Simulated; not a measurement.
# C (Diamond): band edges, effective masses and transport

Wanted: the gap, valleys, effective masses and constant-relaxation-time transport of C (Diamond).

Method: DFT PBE, scalar-relativistic, plane waves, norm-conserving pseudopotentials.

**1. The structure**

The structure is cubic, space group Fd-3m (No. 227). Conventional cell: a = 3.567 Å, b = 3.567 Å, c = 3.567 Å, α = 90.00°, β = 90.00°, γ = 90.00°. Nearest to C lie 4 C at 1.54 Å.

**2. A first look on a coarse mesh**

A cheap first run: it tells metal from semiconductor and sets the mesh and the occupations of what follows.

Input file input.yaml:

```yaml
crystal:
  lattice:
    - [0.0, 1.78337, 1.78337]
    - [1.78337, 0.0, 1.78337]
    - [1.78337, 1.78337, 0.0]
  atoms:
    - { symbol: C, position: [0.5, 0.5, 0.5] }
    - { symbol: C, position: [0.75, 0.75, 0.75] }
kpoints:
  mp_grid: { grid: [8, 8, 8] }
hamiltonian:
  xc: pbe
  pseudopotentials: { kind: nc }
scf:
  occupations: { method: gaussian, width: 0.05 }
output:
  forces: true
  stress: true
  eigenvalues: true
```

On the command line:

```sh
dft run input.yaml --threads 4 --pin off --max-ram 9216MiB --backend cpu --events-out ev --progress --plain --runs-dir out
```

Numbers of over 12 decimals in the logs are rounded to 6 here.

The program printed:

```text
Engine: dft, aarch64-unknown-linux-gnu
Pseudopotentials: kind: nc
Pseudopotential: C, nc, valence charge 4, recommended cutoff 1115.666836 eV (normal), C.nc.paw
Functional definition: PBE
  parameter kappa = 0.804
  parameter beta = 0.066725
  exchange = pbe_x(kappa = kappa, mu = beta*pi^2/3)
  correlation = pbe_c(beta = beta)
Crystal: 2 atoms, lattice volume = 11.344 Å³
Basis set: ecut = 1115.666836 eV, 941 PW (Γ), exchange–correlation on 60×60×60 points (8 copies of the dense FFT grid, shifted against one another)
Bands: 8, of which v1, the nominal top of the filled ones, is band 4 counted from 1 (3 counted from 0)
Symmetry: 48 space group operations
Space group: Fd-3m (ITA 227), of the structure as read, at distance tolerance 2.2e-5 Å
k-points: 29 of 512
Non-local potential: C, projectors of the file, l = 0: 2, l = 1: 2
Initial density: superposition of atomic densities (chi_scale 0.1, normalization cell)
Initial wavefunctions: pseudopotential atomic-orbital guess
Functional: x = pbe(κ = 0.804, μ = 0.219515), c = pbe(β = 0.066725)
SCF iter   1: F=—  HF=-328.424122 eV  |F-HF|=—  |Δ(HF+E_count)|=         —  Δρ=1.42e-1  dr2=1.61e0  ethr=3.10e-3  ⟨swp⟩=6.0  Hψ=1854  notcnv=0
preconditioner: auto → none  [insulator: Δε(μ)=4.839 eV  Ē_g=19.625 eV  σ=0.050 eV  W_gap=1.00  n_scr=0 (ndim 8)  ℏωp=31.2 eV  f_vac=0.000  D(μ)=0.00/eV (n_scr^D=0)  ε∞_Penn≈3.5]
SCF iter   2: F=—  HF=-327.883055 eV  |F-HF|=—  |Δ(HF+E_count)|=   5.41e-1  Δρ=5.59e-2  dr2=2.24e-1  ethr=3.10e-3  ⟨swp⟩=2.9  Hψ=694  notcnv=0
SCF iter   3: F=—  HF=-327.820758 eV  |F-HF|=—  |Δ(HF+E_count)|=   6.23e-2  Δρ=6.03e-3  dr2=1.28e-3  ethr=2.80e-3  ⟨swp⟩=3.9  Hψ=516  notcnv=0
SCF iter   4: F=—  HF=-327.821174 eV  |F-HF|=—  |Δ(HF+E_count)|=   4.16e-4  Δρ=3.25e-4  dr2=5.23e-6  ethr=1.60e-5  ⟨swp⟩=2.3  Hψ=326  notcnv=0
SCF iter   5: F=—  HF=-327.821176 eV  |F-HF|=—  |Δ(HF+E_count)|=   1.90e-6  Δρ=3.40e-5  dr2=3.15e-8  ethr=1.25e-9  ⟨swp⟩=7.8  Hψ=1440  notcnv=0
SCF iter   6: F=-327.821176 eV  HF=-327.821176 eV  |F-HF|=1.13e-10  |Δ(HF+E_count)|=   5.51e-8  Δρ=2.76e-6  dr2=3.79e-10  ethr=3.94e-10  ⟨swp⟩=2.6  Hψ=814  notcnv=0
SCF 1 converged in 6 iterations: F = -327.821176 eV  dr2 = 3.79e-10
SCF converged after 6 iterations
Free energy (F): -327.821176 eV
Harris-Foulkes:  -327.821176 eV  (|F-HF|=1.13e-10)
Internal energy: -327.821176 eV  (E = F + TS)
E sigma→0 (E₀):  -327.821176 eV
Fermi energy:    15.413635 eV
--- Per-component energies (eV) ---
  E_band       = 34.959120
  E_kinetic    = 232.102803
  E_local      = -119.941115  (includes V_loc(G=0)·N_el)
  E_nonlocal   = -0.205144
  E_hartree    = 26.440734
  E_xc         = -118.257091
  E_vxc        = -129.878735  (∫ρ·V_xc dr)
  E_ewald      = -347.961363
  E_smearing   = -0.000000  (= −TS)
  E_closure    = 0.000000  (closes the sum)
  Σ components = -327.821176   (vs F -327.821176, Δ=0.00e0)
--- Forces (eV/Å), atoms counted from 1 ---
  atom   1  C     -0.00000000     0.00000000     0.00000000
  atom   2  C     -0.00000000     0.00000000     0.00000000
  max |Σ_I F_I| component: 8.51e-16 eV/Å
--- Stress (GPa, compression-positive) ---
        1.732021       0.000000      -0.000000
        0.000000       1.732021      -0.000000
       -0.000000      -0.000000       1.732021
  P = ⅓ Tr σ = 1.7320 GPa (17.320 kbar)
--- Band table (eV; the first three rows and the last of 29) ---
  k-point 0: bands = ["-8.1356", "13.3420", "13.3420", "13.3420", "18.9493", "18.9493", "18.9493", "26.6934"]
  k-point 1: bands = ["-7.7035", "10.9296", "12.6909", "12.6909", "19.8066", "19.8066", "20.2312", "27.0603"]
  k-point 2: bands = ["-6.4206", "6.7534", "11.5985", "11.5985", "21.1466", "21.1466", "21.4988", "27.9956"]
  k-point 28: bands = ["1.3683", "1.3683", "5.0237", "5.0237", "23.9724", "23.9724", "25.6761", "25.6761"]
```

It took 0.32 s on 4 threads of Arm Neoverse V1, shared host; peak memory 0.22 GiB.

A gap read on the k-mesh alone can miss the band edges.

Numbers from this step:

```yaml
free_energy: -327.8212 eV
pressure: 1.732 GPa
energy_per_atom: -163.9106 eV
volume_per_atom: 5.672 Å³
vbm_k: 0, 0, 0
cbm_k: 0, 0.375, 0.375
gap_on_the_ground_state_mesh: 4.144 eV
direct_gap_on_the_ground_state_mesh: 5.607 eV
```

The cell starts compressed (1.7 GPa), and the mesh shows a gap of 4.14 eV.

**3. The cell as tabulated**

The cell keeps its given size, so that the results do not carry the functional's error in volume. Symmetry or small forces leave the ions in place.

input.yaml, the sections that differ from step 2:

```yaml
kpoints:
  mp_grid: { grid: [12, 12, 12] }
scf:
  occupations: { method: gaussian, width: 0.02 }
output:
  forces: true
  stress: true
  eigenvalues: true
  populations: true
# crystal, hamiltonian: as in step 2
```

The program printed:

```text
[...]
Crystal: 2 atoms, lattice volume = 11.344 Å³
Basis set: ecut = 1115.666836 eV, 941 PW (Γ), exchange–correlation on 60×60×60 points (8 copies of the dense FFT grid, shifted against one another)
Bands: 8, of which v1, the nominal top of the filled ones, is band 4 counted from 1 (3 counted from 0)
Symmetry: 48 space group operations
[...]
k-points: 72 of 1728
[...]
SCF iter   1: F=—  HF=-328.424740 eV  |F-HF|=—  |Δ(HF+E_count)|=         —  Δρ=1.42e-1  dr2=1.61e0  ethr=3.10e-3  ⟨swp⟩=5.9  Hψ=4647  notcnv=0
[...]
SCF iter   6: F=-327.821988 eV  HF=-327.821988 eV  |F-HF|=1.54e-10  |Δ(HF+E_count)|=   5.52e-8  Δρ=3.11e-6  dr2=4.83e-10  ethr=4.20e-10  ⟨swp⟩=2.7  Hψ=2018  notcnv=0
SCF 1 converged in 6 iterations: F = -327.821988 eV  dr2 = 4.83e-10
SCF converged after 6 iterations
Free energy (F): -327.821988 eV
[...]
Internal energy: -327.821988 eV  (E = F + TS)
E sigma→0 (E₀):  -327.821988 eV
Fermi energy:    15.424108 eV
[...]
--- Stress (GPa, compression-positive) ---
        1.726239      -0.000000       0.000000
       -0.000000       1.726239      -0.000000
        0.000000       0.000000       1.726239
  P = ⅓ Tr σ = 1.7262 GPa (17.262 kbar)
--- Band table (eV; the first three rows and the last of 72) ---
[...]
--- Löwdin populations: 2 sites ---
  site symbol       q [e]
     0      C      3.9850
     1      C      3.9850
  spilling = 0.003751 (of n_electrons = 8.000000)
```

It took 0.7 s on 4 threads; peak memory 0.25 GiB.

Numbers from this step:

- free energy: -327.8220 eV
- pressure: 1.726 GPa
- energy per atom: -163.9110 eV
- CBM k: 0, 0.3333, 0.3333
- gap on the ground-state mesh: 4.165 eV

Between step 2 and this run (k-mesh 12×12×12 and smearing width 0.02 eV) the value for the gap on the ground-state mesh moves from 4.14 eV to 4.17 eV.

**4. Bands over the whole zone**

A mesh of 24×24×24 points at fixed density shows where the extrema lie and feeds the interpolation.

input.yaml, the sections that differ from step 3:

```yaml
kpoints:
  mp_grid: { grid: [12, 12, 12] }
  band_path:
    path:
      - [[0.0, 0.0, 0.0], [0.5, 0.0, 0.5], [0.625, 0.25, 0.625]]
      - [[0.375, 0.375, 0.75], [0.0, 0.0, 0.0], [0.5, 0.5, 0.5], [0.5, 0.25, 0.75], [0.5, 0.0, 0.5]]
    npoints: 8
scf:
  occupations: { method: gaussian, width: 0.01 }
  n_extra_bands: 8
output:
  eigenvalues: true
  boltztrap: { nscf_kmesh: [24, 24, 24] }
checkpoint:
  read: start.run
  write: ck
  compress: false
  write_wavefunctions: false
  write_every: 100000
# crystal, hamiltonian: as in step 3
```

The program printed:

```text
Warning: checkpoint.read: basis.xc_grid differs: saved 2, current 1 (points along each axis for each point of the dense box; where the key is left out runs that use forces, runs that use the stress, dielectric runs by a finite field, finite-displacement phonons, runs of phonons.displacement_patterns under a GGA or a meta-GGA, phonons by method: dfpt, dielectric runs by the response, runs on support functions, runs on [...]
[...]
Crystal: 2 atoms, lattice volume = 11.344 Å³
Basis set: ecut = 1115.666836 eV, 941 PW (Γ)
Bands: 12, of which v1, the nominal top of the filled ones, is band 4 counted from 1 (3 counted from 0)
Symmetry: 48 space group operations
[...]
k-points: 72 of 1728
[...]
iter 1 solved again at ethr=4.07e-8 eV; its pass at ethr=3.10e-3 eV (dr2=3.26e-6 eV) is discarded
SCF iter   1: F=—  HF=-327.821988 eV  |F-HF|=—  |Δ(HF+E_count)|=         —  Δρ=2.71e-6  dr2=4.05e-10  ethr=4.07e-8  ⟨swp⟩=3.4  Hψ=8671  notcnv=0
eigensolver tolerance schedule: the retry pair's looser diagonalisation over-reported the residual by 8046.39 of it (diagonalisation noise at 0.12 of the residual, at the tolerance the schedule requests for it); recorded, not acted on — ethr = c·dr2/N_el stays at c = 1.0e-1
[...]
SCF iter   2: F=-327.821988 eV  HF=-327.821988 eV  |F-HF|=1.90e-11  |Δ(HF+E_count)|=   1.10e-9  Δρ=1.64e-6  dr2=1.03e-10  ethr=5.06e-12  ⟨swp⟩=4.2  Hψ=2333  notcnv=0
SCF 1 converged in 2 iterations: F = -327.821988 eV  dr2 = 1.03e-10
NSCF: frozen V_eff on 50 k-points
[...]
SCF converged after 2 iterations
Free energy (F): -327.821988 eV
[...]
Internal energy: -327.821988 eV  (E = F + TS)
E sigma→0 (E₀):  -327.821988 eV
Fermi energy:    15.424144 eV
[...]
--- Band table (eV; the first three rows and the last of 72) ---
  k-point 0: bands = [-8.1358, 13.3416, 13.3416, 13.3416, 18.9490, 18.9490, 18.9490, 26.6930, ... 4 higher]
  k-point 1: bands = [-7.9435, 12.1173, 13.0198, 13.0198, 19.3713, 19.3713, 19.6614, 26.8577, ... 4 higher]
  k-point 2: bands = [-7.3691, 9.5882, 12.3202, 12.3202, 20.2896, 20.2896, 20.7483, 27.3312, ... 4 higher]
  k-point 71: bands = [1.3680, 1.3680, 5.0235, 5.0235, 23.9722, 23.9722, 25.6758, 25.6758, ... 4 higher]
```

It took 2.3 s on 4 threads; peak memory 0.3 GiB; 8.1 s of CPU time.

The electronic bands at the labelled points (eV, zero at the Fermi level of the run; v1 is the highest filled band, c1 the lowest empty one):

```
    point      v3      v2      v1    c1    c2     c3
        Γ   -2.08   -2.08   -2.08  3.52  3.52   3.52
  halfway   -6.60   -6.20   -6.20  2.37  8.18   9.52
        X  -14.85   -8.38   -8.38  2.69  2.69  14.74
  halfway  -14.59   -9.64   -8.14  2.92  4.59  14.05
        U  -13.81  -11.39   -7.44  3.60  8.67  12.30
jump to K  -13.81  -11.39   -7.44  3.60  8.67  12.30
  halfway   -8.59   -7.64   -3.83  6.08  6.57   7.98
        Γ   -2.08   -2.08   -2.08  3.52  3.52   3.52
  halfway   -8.67   -3.83   -3.83  5.72  5.72   6.07
        L  -15.45   -4.88   -4.88  6.39  6.39   6.78
  halfway  -14.44   -8.39   -6.77  6.23  7.38  10.99
        W  -14.06  -10.40  -10.40  8.55  8.55  10.25
  halfway  -14.51   -9.39   -9.39  4.80  4.80  13.50
        X  -14.85   -8.38   -8.38  2.69  2.69  14.74
```

The electronic bands as a text plot (rows in eV, shown from -10.1 to 3.5 only):

```
    3.2 |++++      ++ + ++            ++                       +
    2.7 |    +       +++                                        +
    2.1 |     +++++++
    1.5 |
    1.0 |
    0.4 |
   -0.2 |
   -0.7 |
   -1.3 |
   -1.9 |*                            **
   -2.4 | *                        ***  *
   -3.0 |                        **  *  ***
   -3.6 |  **                   *          **
   -4.1 |                          **        **
   -4.7 |    *                **   **    **    ***
   -5.3 |    *                                    ***
   -5.8 |                   **   **                 **
   -6.4 |     **           *               *
   -7.0 |       **               **                  **
   -7.5 |                **     *                      *
   -8.1 |         *******
   -8.7 |       **    *         *           *         * *      **
   -9.2 |                     **                             **
   -9.8 |              *                               * *
         Γ           X  U|K            Γ         L        W     X
```

The path shows an indirect gap of 4.14 eV (valence top at Γ, conduction bottom between Γ and X). The least direct gap is 5.61 eV.

**5. Locating the extrema**

An extremum need not lie on a mesh point. Small steps around each candidate give slope and curvature, and a Newton step moves towards the true extremum.

input.yaml, the sections that differ from step 4:

```yaml
kpoints:
  mp_grid: { grid: [12, 12, 12] }
output:
  eigenvalues: true
  eigenstates:
    kpoints:
      - [0.0, 0.375, 0.375]
      - [0.0, 0.393042196, 0.393042196]
      - [0.018042196, 0.375, 0.393042196]
      - [0.018042196, 0.393042196, 0.375]
      - [0.012757759, 0.387757759, 0.400515518]
      - [-0.012757759, 0.387757759, 0.375]
      - [0.012757759, 0.400515518, 0.387757759]
      - [-0.012757759, 0.375, 0.387757759]
      - [0.025515518, 0.387757759, 0.387757759]
      - [0.0, 0.362242241, 0.387757759]
      - [0.0, 0.356957804, 0.356957804]
      - [-0.018042196, 0.375, 0.356957804]
      - [-0.018042196, 0.356957804, 0.375]
      - [-0.012757759, 0.362242241, 0.349484482]
      - [0.012757759, 0.362242241, 0.375]
      - [-0.012757759, 0.349484482, 0.362242241]
      - [0.012757759, 0.375, 0.362242241]
      - [-0.025515518, 0.362242241, 0.362242241]
      - [0.0, 0.387757759, 0.362242241]
# crystal, hamiltonian, scf, checkpoint: as in step 4
```

The program printed:

```text
[...]
Crystal: 2 atoms, lattice volume = 11.344 Å³
Basis set: ecut = 1115.666836 eV, 941 PW (Γ)
Bands: 12, of which v1, the nominal top of the filled ones, is band 4 counted from 1 (3 counted from 0)
Symmetry: 48 space group operations
[...]
k-points: 72 of 1728
[...]
SCF iter   2: F=-327.821988 eV  HF=-327.821988 eV  |F-HF|=1.90e-11  |Δ(HF+E_count)|=   1.10e-9  Δρ=1.64e-6  dr2=1.03e-10  ethr=5.06e-12  ⟨swp⟩=4.2  Hψ=2333  notcnv=0
SCF 1 converged in 2 iterations: F = -327.821988 eV  dr2 = 1.03e-10
[...]
SCF converged after 2 iterations
Free energy (F): -327.821988 eV
[...]
Internal energy: -327.821988 eV  (E = F + TS)
E sigma→0 (E₀):  -327.821988 eV
Fermi energy:    15.424144 eV
[...]
--- Band table (eV; the first three rows and the last of 72) ---
  k-point 0: bands = [-8.1358, 13.3416, 13.3416, 13.3416, 18.9490, 18.9490, 18.9490, 26.6930, ... 4 higher]
  k-point 1: bands = [-7.9435, 12.1173, 13.0198, 13.0198, 19.3713, 19.3713, 19.6614, 26.8577, ... 4 higher]
  k-point 2: bands = [-7.3691, 9.5882, 12.3202, 12.3202, 20.2896, 20.2896, 20.7483, 27.3312, ... 4 higher]
  k-point 71: bands = [1.3680, 1.3680, 5.0235, 5.0235, 23.9722, 23.9722, 25.6758, 25.6758, ... 4 higher]
```

The job ended after 0.66 s (4 threads; peak memory 0.23 GiB; 2.1 s of CPU time).

**6. Search between mesh points**

input.yaml, the sections that differ from step 5:

```yaml
output:
  eigenvalues: true
  eigenstates:
    kpoints:
      - [0.0, 0.363805952, 0.363805952]
      - [0.0, 0.369820018, 0.369820018]
      - [0.006014065, 0.363805952, 0.369820018]
      - [0.006014065, 0.369820018, 0.363805952]
      - [0.004252586, 0.368058539, 0.372311125]
      - [-0.004252586, 0.368058539, 0.363805952]
      - [0.004252586, 0.372311125, 0.368058539]
      - [-0.004252586, 0.363805952, 0.368058539]
      - [0.008505173, 0.368058539, 0.368058539]
      - [0.0, 0.359553366, 0.368058539]
      - [0.0, 0.357791887, 0.357791887]
      - [-0.006014065, 0.363805952, 0.357791887]
      - [-0.006014065, 0.357791887, 0.363805952]
      - [-0.004252586, 0.359553366, 0.355300779]
      - [0.004252586, 0.359553366, 0.363805952]
      - [-0.004252586, 0.355300779, 0.359553366]
      - [0.004252586, 0.363805952, 0.359553366]
      - [-0.008505173, 0.359553366, 0.359553366]
      - [0.0, 0.368058539, 0.359553366]
# crystal, kpoints, hamiltonian, scf, checkpoint: as in step 5
```

The program printed:

```text
[...]
Crystal: 2 atoms, lattice volume = 11.344 Å³
Basis set: ecut = 1115.666836 eV, 941 PW (Γ)
Bands: 12, of which v1, the nominal top of the filled ones, is band 4 counted from 1 (3 counted from 0)
Symmetry: 48 space group operations
[...]
k-points: 72 of 1728
[...]
Fermi energy:    15.424144 eV
[...]
--- Band table (eV; the first three rows and the last of 72) ---
  k-point 0: bands = [-8.1358, 13.3416, 13.3416, 13.3416, 18.9490, 18.9490, 18.9490, 26.6930, ... 4 higher]
  k-point 1: bands = [-7.9435, 12.1173, 13.0198, 13.0198, 19.3713, 19.3713, 19.6614, 26.8577, ... 4 higher]
  k-point 2: bands = [-7.3691, 9.5882, 12.3202, 12.3202, 20.2896, 20.2896, 20.7483, 27.3312, ... 4 higher]
  k-point 71: bands = [1.3680, 1.3680, 5.0235, 5.0235, 23.9722, 23.9722, 25.6758, 25.6758, ... 4 higher]
[key lines of the parts left out:]
SCF converged after 2 iterations
Free energy (F): -327.821988 eV
```

Wall time 0.71 s (4 threads); peak memory 0.23 GiB; 2.1 s of CPU time.

**7. Curvature at the band edges**

The curvature is taken from levels at small steps around each extremum, in 13 directions and at two step lengths.

input.yaml, the sections that differ from step 6:

```yaml
output:
  eigenvalues: true
  eigenstates:
    kpoints:
      - [0.0, 0.363388962, 0.363388962]
      - [0.0, 0.365659619, 0.365659619]
      - [0.002270657, 0.363388962, 0.365659619]
      - [0.002270657, 0.365659619, 0.363388962]
      - [0.001605597, 0.364994559, 0.366600156]
      - [-0.001605597, 0.364994559, 0.363388962]
      - [0.001605597, 0.366600156, 0.364994559]
      - [-0.001605597, 0.363388962, 0.364994559]
      [... 98 more points cut here ...]
# crystal, kpoints, hamiltonian, scf, checkpoint: as in step 6
```

The program printed:

```text
[...]
Crystal: 2 atoms, lattice volume = 11.344 Å³
Basis set: ecut = 1115.666836 eV, 941 PW (Γ)
Bands: 12, of which v1, the nominal top of the filled ones, is band 4 counted from 1 (3 counted from 0)
Symmetry: 48 space group operations
[...]
k-points: 72 of 1728
[...]
SCF iter   2: F=-327.821988 eV  HF=-327.821988 eV  |F-HF|=1.90e-11  |Δ(HF+E_count)|=   1.10e-9  Δρ=1.64e-6  dr2=1.03e-10  ethr=5.06e-12  ⟨swp⟩=4.2  Hψ=2333  notcnv=0
SCF 1 converged in 2 iterations: F = -327.821988 eV  dr2 = 1.03e-10
[...]
SCF converged after 2 iterations
Free energy (F): -327.821988 eV
[...]
Internal energy: -327.821988 eV  (E = F + TS)
E sigma→0 (E₀):  -327.821988 eV
Fermi energy:    15.424144 eV
[...]
--- Band table (eV; the first three rows and the last of 72) ---
  k-point 0: bands = [-8.1358, 13.3416, 13.3416, 13.3416, 18.9490, 18.9490, 18.9490, 26.6930, ... 4 higher]
  k-point 1: bands = [-7.9435, 12.1173, 13.0198, 13.0198, 19.3713, 19.3713, 19.6614, 26.8577, ... 4 higher]
  k-point 2: bands = [-7.3691, 9.5882, 12.3202, 12.3202, 20.2896, 20.2896, 20.7483, 27.3312, ... 4 higher]
  k-point 71: bands = [1.3680, 1.3680, 5.0235, 5.0235, 23.9722, 23.9722, 25.6758, 25.6758, ... 4 higher]
```

Run time: 0.99 s. Hardware: 4 threads; peak memory 0.23 GiB.

Numbers from this step:

* gap: 4.14 eV
* least direct gap at the extrema: 5.607 eV

Principal masses from central differences at 0.008 and 0.03 1/Å; none where several bands meet, where no mass tensor could be fitted or where the gap at the point is too small for a parabola. Band extrema:

| band | point | k1 | k2 | k3 | valleys in the zone | degeneracy | E - E_VBM (eV) | direct gap there (eV) | m1 (m_e) | m2 (m_e) | m3 (m_e) | DOS mass of one valley (m_e) | conductivity mass (m_e) | non-parabolicity (1/eV) |
| --- | --- | --- | --- | --- | --- | --- | --- | --- | --- | --- | --- | --- | --- | --- |
| conduction | Γ-X 0.73 | 0 | 0.3634 | 0.3634 | 6 | 1 | 4.14 | 9.768 | 0.289 | 0.289 | 1.63 | 0.515 | 0.398 | - |
| valence | Γ | 0 | 0 | 0 | 1 | 3 | 0 | 5.607 | - | - | - | - | - | - |

Cartesian directions of the cell. Directional masses, by row:

| band | point | branch from the edge | offset from the edge (eV) | m along 100 (m_e) | m along 010 (m_e) | m along 001 (m_e) | m along 110 (m_e) | m along 101 (m_e) | m along 011 (m_e) | m along 111 (m_e) |
| --- | --- | --- | --- | --- | --- | --- | --- | --- | --- | --- |
| conduction | Γ-X 0.73 | 1 | 0 | 1.63 | 0.289 | 0.289 | 0.491 | 0.491 | 0.289 | 0.398 |
| valence | Γ | 1 | 0 | 0.514 | 0.514 | 0.514 | 2.1 | 2.1 | 2.1 | 0.693 |
| valence | Γ | 2 | 0 | 0.296 | 0.296 | 0.296 | 0.295 | 0.295 | 0.295 | 0.693 |
| valence | Γ | 3 | 0 | 0.296 | 0.296 | 0.296 | 0.206 | 0.206 | 0.206 | 0.172 |

The band alignment (eV, zero at the valence-band maximum):

```
                     energy (eV)
conduction Γ-X 0.73         4.14
          valence Γ         0.00
          valence Γ         0.00
          valence Γ         0.00
```

The refined gap is 4.140 eV, 25 meV under the value on the ground-state mesh, which misses an extremum. The valence top is threefold here, which spin–orbit coupling would split.

(Continued in part 2 of 2.)

[Launcher and loader lines and one remark on files are left out of these logs.]

[Logs are printed without paths, hosts, clocks, repeated set-up lines and the standing remarks that a program may print on its own settings, such as how far it seeks lower states.]

[Hosts, paths, dates, database ids (printed as entryN), source tags and the programs' standing remarks are cut or masked in the printed files.]
